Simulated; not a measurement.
# BaZrS3 (Pnma): G0W0 under other settings

Aim: change settings of a G0W0 run on BaZrS3 (Pnma) and see what moves.

Calculated with an electronic-structure code; G0W0 on PBE, plane waves, PAW.

## (1) The structure

Symmetry: Pnma, No. 62, orthorhombic system. The conventional cell has a = 7.054 Å, b = 9.974 Å, c = 7.061 Å, α = 90.00°, β = 90.00°, γ = 90.00°. Nearest to Ba lie 10 S at 3.14 to 3.96 Å. Nearest to Zr lie 6 S at 2.54 to 2.55 Å. S has 2 Zr at 2.54 Å and 4 Ba at 3.14 to 3.96 Å nearest. S has 2 Zr at 2.55 Å and 3 Ba at 3.15 to 3.44 Å nearest. Farther neighbours and most contacts between anions are not listed.

Geometry: measured lattice cell, ions relaxed with PBE; the structure entry is the Materials Project's. The runs that relaxed it are not among those shown. Spin-orbit coupling is left out unless a step names it. The default PAW set here is soft_2. Its files were made with PBE.

## (2) The base run: 2×2×2 mesh, 689 empty bands, screening to 72 eV

Now the one-shot GW correction: screening in the RPA, then the self-energy of the levels asked for.

input.yaml

```yaml
crystal:
  lattice:
    - [7.054, 0.0, 0.0]
    - [0.0, 9.9736, 0.0]
    - [0.0, 0.0, 7.061]
  atoms:
    - { symbol: Ba, position: [0.0467139228, 0.25, 0.0083856206] }
    - { symbol: Ba, position: [0.4532860772, 0.75, 0.5083856206] }
    - { symbol: Ba, position: [0.5467139228, 0.25, 0.4916143794] }
    - { symbol: Ba, position: [0.9532860772, 0.75, 0.9916143794] }
    - { symbol: Zr, position: [0.0, 0.0, 0.5] }
    - { symbol: Zr, position: [0.5, 0.0, 0.0] }
    - { symbol: Zr, position: [0.5, 0.5, 0.0] }
    - { symbol: Zr, position: [0.0, 0.5, 0.5] }
    - { symbol: S, position: [0.9940911329, 0.25, 0.5669055681] }
    - { symbol: S, position: [0.5059088671, 0.75, 0.0669055681] }
    - { symbol: S, position: [0.4940911329, 0.25, 0.9330944319] }
    - { symbol: S, position: [0.0059088671, 0.75, 0.4330944319] }
    - { symbol: S, position: [0.2103586645, 0.9652862086, 0.7887166129] }
    - { symbol: S, position: [0.2896413355, 0.0347137914, 0.2887166129] }
    - { symbol: S, position: [0.7103586645, 0.5347137914, 0.7112833871] }
    - { symbol: S, position: [0.7896413355, 0.4652862086, 0.2112833871] }
    - { symbol: S, position: [0.7896413355, 0.0347137914, 0.2112833871] }
    - { symbol: S, position: [0.7103586645, 0.9652862086, 0.7112833871] }
    - { symbol: S, position: [0.2896413355, 0.4652862086, 0.2887166129] }
    - { symbol: S, position: [0.2103586645, 0.5347137914, 0.7887166129] }
kpoints:
  mp_grid: { grid: [2, 2, 2] }
hamiltonian:
  xc: pbe
scf:
  occupations: { method: fixed }
gw:
  n_empty_bands: 689
  ecut_chi: 72
  qp_bands: [v2, c2]
  qp_kpoints: band_edges
  screening: { model: contour_deformation }
```

Run with:

```console
> dft run input.yaml --threads 32 --pin off --max-ram 129024MiB --backend cuda --events-out ev --progress --plain --runs-dir out --devices 1 --max-vram 157GiB  # rebuilt from the run's record
```

Numbers of over 12 decimals in the logs are rounded to 6 here.

What it wrote:

```text
GPUs: using 1 of 1 available (devices: 1).
Engine: dft, aarch64-unknown-linux-gnu
Pseudopotentials: kind: paw
Pseudopotential: Ba, paw, valence charge 10, recommended cutoff 420 eV (normal), Ba.paw
Pseudopotential: Zr, paw, valence charge 12, recommended cutoff 420 eV (normal), Zr.paw
Pseudopotential: S, paw, valence charge 6, recommended cutoff 420 eV (normal), S.paw
Functional definition: PBE
  parameter kappa = 0.804
  parameter beta = 0.066725
  exchange = pbe_x(kappa = kappa, mu = beta*pi^2/3)
  correlation = pbe_c(beta = beta)
device memory: the entry about to start is reckoned to put 12.1 GiB on a device that reports 182.5 GiB free (of which the cap on the GPU budget leaves the run 157.0 GiB)
GPU FFT provider: cuFFT
GPU libraries: cuBLAS 13.8.1, cuFFT 12.4.0, cuSOLVER 12.3.2
GPU matrix products: emulated (plane waves: as basis.precision tells), large ones in fixed point in workspaces of 1.00 GiB
Crystal: 20 atoms, lattice volume = 496.768 Å³
Basis set: ecut = 420 eV, 9753 PW (Γ)
Bands: 100, of which v1, the nominal top of the filled ones, is band 80 counted from 1 (79 counted from 0)
Symmetry: 8 space group operations
Space group: Pnma (ITA 62), of the structure as read, at distance tolerance 7.9e-5 Å
k-points: 8
Non-local potential: Ba, projectors of the file, l = 0: 3, l = 1: 2, l = 2: 2, l = 3: 2
Non-local potential: Zr, projectors of the file, l = 0: 3, l = 1: 2, l = 2: 2, l = 3: 2
Non-local potential: S, projectors of the file, l = 0: 2, l = 1: 2, l = 2: 2
PAW form: soft (Blöchl's): semilocal exchange-correlation on the pseudo side does not see the compensation charge
PAW one-centre angular grid: Ba, 194 points (default); XC on 64 Gauss nodes
PAW one-centre angular grid: Zr, 590 points (default); XC on 64 Gauss nodes
PAW one-centre angular grid: S, 110 points (default); XC on 64 Gauss nodes
Initial density: superposition of atomic densities (neutral atoms: chi_scale 0, normalization atom), corrected by the library's trained network
Initial wavefunctions: pseudopotential atomic-orbital guess
GPU buffer pool allocated for 165888 grid points (all kernels)
GPU transforms: local potential and band sums: pruned to the plane-wave sphere, on 48×72×48
Functional: x = pbe(κ = 0.804, μ = 0.219515), c = pbe(β = 0.066725)
SCF iter   1: F=—  HF=-51395.112713 eV  |F-HF|=—  |Δ(HF+E_count)|=         —  Δρ=1.26e-3  dr2=4.10e-3  ethr=1.77e-3  ⟨swp⟩=4.9  Hψ=2934  notcnv=0  defer=124
preconditioner: auto → Resta (q_TF=auto, 2.259 Å⁻¹)  ε∞=5.1  [insulator: Δε(μ)=0.977 eV  Ē_g=9.048 eV  n_scr=98 (ndim 8)  ℏωp=18.3 eV  f_vac=0.000  ε∞_Penn≈5.1]
SCF iter   2: F=—  HF=-51395.114663 eV  |F-HF|=—  |Δ(HF+E_count)|=   1.95e-3  Δρ=6.94e-4  dr2=1.26e-3  ethr=2.56e-6  ⟨swp⟩=2.6  Hψ=1610  notcnv=0  defer=142
[...]
device memory: the entry about to start is reckoned to put 14.6 GiB (of the 15.3 GiB reckoned in all, the device holds 0.7 GiB already) on a device that reports 181.8 GiB free (of which the cap on the GPU budget leaves the run 156.3 GiB)
NSCF: frozen V_eff on 8 k-points
[...]
device memory: the entry about to start is reckoned to put 21.3 GiB on a device that reports 182.5 GiB free (of which the cap on the GPU budget leaves the run 157.0 GiB)
NSCF: frozen V_eff on 8 k-points
G₀W₀ screening: q 1/8
[... further progress lines ...]
SCF converged after 6 iterations
Free energy (F): -51395.116155 eV
Harris-Foulkes:  -51395.116155 eV  (|F-HF|=8.29e-8)
Internal energy: -51395.116155 eV  (E = F + TS)
E sigma→0 (E₀):  -51395.116155 eV
Fermi energy:    7.472871 eV
--- Per-component energies (eV) ---
  E_band       = -744.716645
  E_kinetic    = 3298.990472
  E_local      = -6051.988898  (includes V_loc(G=0)·N_el)
  E_nonlocal   = 876.860855
  E_hartree    = 2011.417940
  E_xc         = -2497.566324
  E_vxc        = -2372.459968  (∫ρ·V_xc dr)
  E_paw        = -39919.435820  (= ΣΔE_a)
  E_vpaw       = -518.959549  (= ΣTr[D̂ρ^β])
  E_aug_tail   = 0.000109  (compensation charges beyond the density's cutoff)
  E_ewald      = -9113.394489
  E_smearing   = -0.000000  (= −TS)
  E_closure    = 0.000000  (closes the sum)
  Σ components = -51395.116155   (vs F -51395.116155, Δ=0.00e0)
--- Band table (eV; the first three rows and the last of 8) ---
[... rows of the band table ...]
--- G₀W₀: contour deformation, 7 samples at zero and on the imaginary axis and 1 off it, 8 q-points, 689 empty bands' worth ---
  eigenvalues of the whole cell's RPA ε∞ on this k-mesh (on a slab, of 1 + 4πα/V) = 11.5881, 12.6689, 14.7347; static W/v taken at q = 0 is 0.075197
  bands read: the sum over 769 bands ends inside a degenerate multiplet in 7 slots, whose members it reads at an even weight; the widest, k=6: bands 769 to 772 (counted from 1) at 1/4 each
  gw.qp_kpoints: band_edges: 8 of 8 stored k-points solved, in 1 pass; an edge of the gap read off the rows below is read off those points alone
    ik  band        ε_KS         Σx   Σc(E_QP)       V_xc       Z   E_QP_lin       E_QP  E_QP is
     0    79      7.4117   -18.1632     2.2684   -15.7082  0.7289     7.2240     7.2250  root
     0    80      7.4729   -18.2916     2.3542   -15.7441  0.7270     7.2784     7.2796  root
     0    81      8.4470    -9.5662    -4.2586   -14.3638  0.7447     8.9958     8.9860  root
     0    82      8.5037   -10.0372    -4.1169   -14.6801  0.7400     9.0391     9.0297  root
     1    79      7.1696   -17.6055     2.4468   -14.9277  0.7165     6.9367     6.9386  root
     1    80      7.1696   -17.6055     2.4468   -14.9277  0.7165     6.9367     6.9386  root
     1    81      9.5095   -10.4590    -4.4481   -15.4776  0.7262    10.0941    10.0801  root
     1    82      9.5095   -10.4590    -4.4481   -15.4776  0.7262    10.0941    10.0801  root
[...]
7    79      7.0596   -17.4520     2.4621   -14.7556  0.7151     6.8233     6.8254  root
     7    80      7.0596   -17.4520     2.4621   -14.7556  0.7151     6.8233     6.8254  root
     7    81      9.5789   -10.6114    -4.4877   -15.6799  0.7255    10.1757    10.1598  root
     7    82      9.5789   -10.6114    -4.4877   -15.6799  0.7255    10.1757    10.1598  root
```

It took 10 s on 1 × NVIDIA GB200 with 32 threads of Arm Neoverse V2, shared host; peak memory 3.3 GiB.

Reading the cycles: dr2 is the Hartree energy of the density residual (eV), the measure of convergence; HF is the Harris–Foulkes estimate of the energy, which meets the free energy F at convergence.

This step gave:

```yaml
bands_summed: 769
rpa_eps_infinity_on_this_mesh_eigenvalues: 11.59, 12.67, 14.73
plane_waves_in_the_screening_matrix: 673
q_points_in_the_mesh: 8
g0w0_gap_on_the_mesh: 1.706 eV
k_of_the_valence_top: 0, 0, 0
k_of_the_conduction_bottom: 0, 0, 0
starting_gap_on_the_mesh: 0.9741 eV
z_at_the_valence_top: 0.7270
z_at_the_conduction_bottom: 0.7447
least_direct_g0w0_gap_on_the_computed_points: 1.706 eV
```

The gap on the mesh goes from 0.97 eV to 1.71 eV, a correction of +0.73 eV. Between the two edge states, bare exchange in place of the xc potential would open the gap by 7.35 eV, and correlation takes back 6.61 eV.

## (3) Variant: static remainder

This step: G0W0 on PBE, plane waves, norm-conserving pseudopotentials.

input.yaml: that of step 2 with these lines changed.

```diff
@@ -30,2 +30,3 @@
   xc: pbe
+  pseudopotentials: { kind: nc }
 scf:
@@ -33,4 +34,4 @@
 gw:
-  n_empty_bands: 689
-  ecut_chi: 72
+  n_empty_bands: 524
+  ecut_chi: 100
   qp_bands: [v2, c2]
@@ -38 +39,2 @@
   screening: { model: contour_deformation }
+  static_remainder: true
```

What it wrote:

```text
Warning: gw takes pair_densities: pseudo, which can misplace gaps by tens of per cent, since gw.static_remainder lacks the terms of the atoms
GPUs: using 1 of 1 available (devices: 1).
[...]
GPU FFT provider: cuFFT
GPU libraries: cuBLAS 13.8.1, cuFFT 12.4.0, cuSOLVER 12.3.2
[...]
Crystal: 20 atoms, lattice volume = 496.768 Å³
Basis set: ecut = 897.975746 eV, 30381 PW (Γ)
Bands: 100, of which v1, the nominal top of the filled ones, is band 80 counted from 1 (79 counted from 0)
[... 1 set-up line as in the run before ...]
[...]
k-points: 8
[...]
GPU buffer pool allocated for 518400 grid points (all kernels)
[...]
SCF iter   1: F=—  HF=-12186.045016 eV  |F-HF|=—  |Δ(HF+E_count)|=         —  Δρ=2.71e-2  dr2=5.38e0  ethr=3.10e-3  ⟨swp⟩=7.4  Hψ=3211  notcnv=0  defer=132
[...]
SCF iter   8: F=-12184.608768 eV  HF=-12184.608768 eV  |F-HF|=4.05e-8  |Δ(HF+E_count)|=   1.69e-6  Δρ=3.29e-6  dr2=6.13e-8  ethr=6.25e-11  ⟨swp⟩=20.4  Hψ=6842  notcnv=0
SCF 1 converged in 8 iterations: F = -12184.608768 eV  dr2 = 6.13e-8
[...]
NSCF: frozen V_eff on 8 k-points
[...]
G₀W₀ screening: q 1/8
[... further progress lines ...]
SCF converged after 8 iterations
Free energy (F): -12184.608768 eV
[...]
Internal energy: -12184.608768 eV  (E = F + TS)
E sigma→0 (E₀):  -12184.608768 eV
Fermi energy:    7.527897 eV
[...]
--- Band table (eV; the first three rows and the last of 8) ---
[... rows of the band table ...]
[...]
static-remainder magnitude (band-truncation diagnostic): 0.9779 eV
[...]
0    79      7.4667   -16.0737     1.9921   -13.4270  0.7256     6.7950     6.8121  root
     0    80      7.5279   -16.1913     2.0773   -13.4517  0.7236     6.8474     6.8657  root
     0    81      8.5062    -8.1217    -4.4630   -12.8211  0.7439     8.7442     8.7427  root
     0    82      8.5623    -8.4765    -4.3327   -13.0130  0.7389     8.7673     8.7662  root
     1    79      7.2253   -15.6936     2.2126   -12.8452  0.7132     6.5709     6.5895  root
     1    80      7.2253   -15.6936     2.2126   -12.8452  0.7132     6.5709     6.5895  root
     1    81      9.5677    -8.6309    -4.6880   -13.5147  0.7245     9.7648     9.7634  root
     1    82      9.5677    -8.6309    -4.6880   -13.5147  0.7245     9.7648     9.7634  root
[...]
7    79      7.1155   -15.5772     2.2349   -12.7146  0.7119     6.4692     6.4877  root
     7    80      7.1155   -15.5772     2.2349   -12.7146  0.7119     6.4692     6.4877  root
     7    81      9.6369    -8.7280    -4.7319   -13.6597  0.7235     9.8385     9.8367  root
     7    82      9.6369    -8.7280    -4.7319   -13.6597  0.7235     9.8385     9.8367  root
```

Elapsed: 9.5 s, on 1 × NVIDIA GB200 with 32 threads; peak memory 6.4 GiB.

Against the base:

```tsv
setting	base	variant
files	default PAW	norm-conserving
empty bands	689	524
screening cutoff (eV)	72	100
static remainder	-	true
```

```tsv
quantity	variant	base
starting gap on the mesh	0.978	0.974
G0W0 gap on the mesh	1.877	1.706
least direct G0W0 gap on the computed points	1.877	1.706
Z at the valence top	0.724	0.727
Z at the conduction bottom	0.744	0.745
```

## (4) Variant: norm-conserving files, smooth pair densities

input.yaml: that of step 3 with these lines changed.

```diff
@@ -34,4 +34,4 @@
 gw:
-  n_empty_bands: 524
-  ecut_chi: 100
+  n_empty_bands: 807
+  ecut_chi: 80
   qp_bands: [v2, c2]
@@ -39,2 +39,2 @@
   screening: { model: contour_deformation }
-  static_remainder: true
+  pair_densities: pseudo
```

What it wrote:

```text
GPUs: using 1 of 1 available (devices: 1).
[...]
GPU FFT provider: cuFFT
GPU libraries: cuBLAS 13.8.1, cuFFT 12.4.0, cuSOLVER 12.3.2
[...]
Crystal: 20 atoms, lattice volume = 496.768 Å³
Basis set: ecut = 897.975746 eV, 30381 PW (Γ)
Bands: 100, of which v1, the nominal top of the filled ones, is band 80 counted from 1 (79 counted from 0)
[... 1 set-up line as in the run before ...]
[...]
k-points: 8
[...]
GPU buffer pool allocated for 518400 grid points (all kernels)
[...]
SCF iter   1: F=—  HF=-12186.045016 eV  |F-HF|=—  |Δ(HF+E_count)|=         —  Δρ=2.71e-2  dr2=5.38e0  ethr=3.10e-3  ⟨swp⟩=7.4  Hψ=3211  notcnv=0  defer=132
[...]
SCF iter   8: F=-12184.608768 eV  HF=-12184.608768 eV  |F-HF|=4.05e-8  |Δ(HF+E_count)|=   1.69e-6  Δρ=3.29e-6  dr2=6.13e-8  ethr=6.25e-11  ⟨swp⟩=20.4  Hψ=6842  notcnv=0
SCF 1 converged in 8 iterations: F = -12184.608768 eV  dr2 = 6.13e-8
[...]
G₀W₀ screening: q 1/8
[... further progress lines ...]
SCF converged after 8 iterations
Free energy (F): -12184.608768 eV
[...]
Internal energy: -12184.608768 eV  (E = F + TS)
E sigma→0 (E₀):  -12184.608768 eV
Fermi energy:    7.527897 eV
[...]
--- Band table (eV; the first three rows and the last of 8) ---
[... rows of the band table ...]
[...]
0    79      7.4667   -16.0737     2.2228   -13.4270  0.7265     7.0367     7.0428  root
     0    80      7.5279   -16.1913     2.3077   -13.4517  0.7246     7.0894     7.0960  root
     0    81      8.5062    -8.1217    -4.2665   -12.8211  0.7438     8.9450     8.9391  root
     0    82      8.5623    -8.4765    -4.1294   -13.0130  0.7390     8.9746     8.9694  root
     1    79      7.2253   -15.6936     2.4082   -12.8452  0.7142     6.7774     6.7852  root
     1    80      7.2253   -15.6936     2.4082   -12.8452  0.7142     6.7774     6.7852  root
     1    81      9.5677    -8.6309    -4.4587   -13.5147  0.7251     9.9999     9.9927  root
     1    82      9.5677    -8.6309    -4.4587   -13.5147  0.7251     9.9999     9.9927  root
[...]
7    79      7.1155   -15.5772     2.4245   -12.7146  0.7129     6.6695     6.6773  root
     7    80      7.1155   -15.5772     2.4245   -12.7146  0.7129     6.6695     6.6773  root
     7    81      9.6369    -8.7280    -4.4983   -13.6597  0.7243    10.0787    10.0702  root
     7    82      9.6369    -8.7280    -4.4983   -13.6597  0.7243    10.0787    10.0702  root
```

Run time: 13 s. Hardware: 1 × NVIDIA GB200 with 32 threads; peak memory 7.7 GiB.

The G0W0 gap on the mesh is 1.843 eV.

Against the base:

```tsv
setting	base	variant
files	default PAW	norm-conserving
empty bands	689	807
screening cutoff (eV)	72	80
pair densities	-	pseudo
```

```tsv
quantity	variant	base
starting gap on the mesh	0.978	0.974
G0W0 gap on the mesh	1.843	1.706
least direct G0W0 gap on the computed points	1.843	1.706
Z at the valence top	0.725	0.727
Z at the conduction bottom	0.744	0.745
```

## (5) Outcome

```yaml
base: 1.71 eV, 10 s
static_remainder: 1.88 eV, 9.5 s
norm_conserving_files_smooth_pair_densities: 1.84 eV, 13 s
```

In words: Static remainder: the gap moves by +0.17 eV (the plane-wave cutoff goes from 420 to 897.976 eV); such settings are too crude to quote. The variant differs from the base in files, empty bands, screening cutoff and static remainder together, so the change can't be laid to one of them. This option needs pseudo pair densities, which the log warns can misplace gaps. Norm-conserving files, smooth pair densities: the gap moves by +0.14 eV (the plane-wave cutoff goes from 420 to 897.976 eV). The variant differs from the base in files, empty bands, screening cutoff and pair densities together, so the change can't be laid to one of them. All runs here use a coarse mesh and modest cutoffs; they test settings and are not final values. The 2×2×2 mesh is coarse for this cell (its supercell is 14 Å along the shortest edge). The RPA ε∞ on it, from the PBE start, is 11.59, 12.67 and 14.73; such meshes misread the long-range screening, most where the gap is narrow. The many-body steps are scalar-relativistic: spin-orbit coupling is not in them.

[Paths, hosts, dates, memory and timing lines, banners, echoed tables and standing remarks are left out of the program output.]

[Logs are printed without paths, hosts, clocks, repeated set-up lines and the standing remarks that a program may print on its own settings, such as how far it seeks lower states.]

[Runs of the session that timed out or met a known fault of the program may be left out.]

[Cells called generated may have been cut or substituted from an entry of the Crystallography Open Database or the Materials Project.]

[Hosts, paths, dates, database ids (printed as entryN), source tags and the programs' standing remarks are cut or masked in the printed files.]
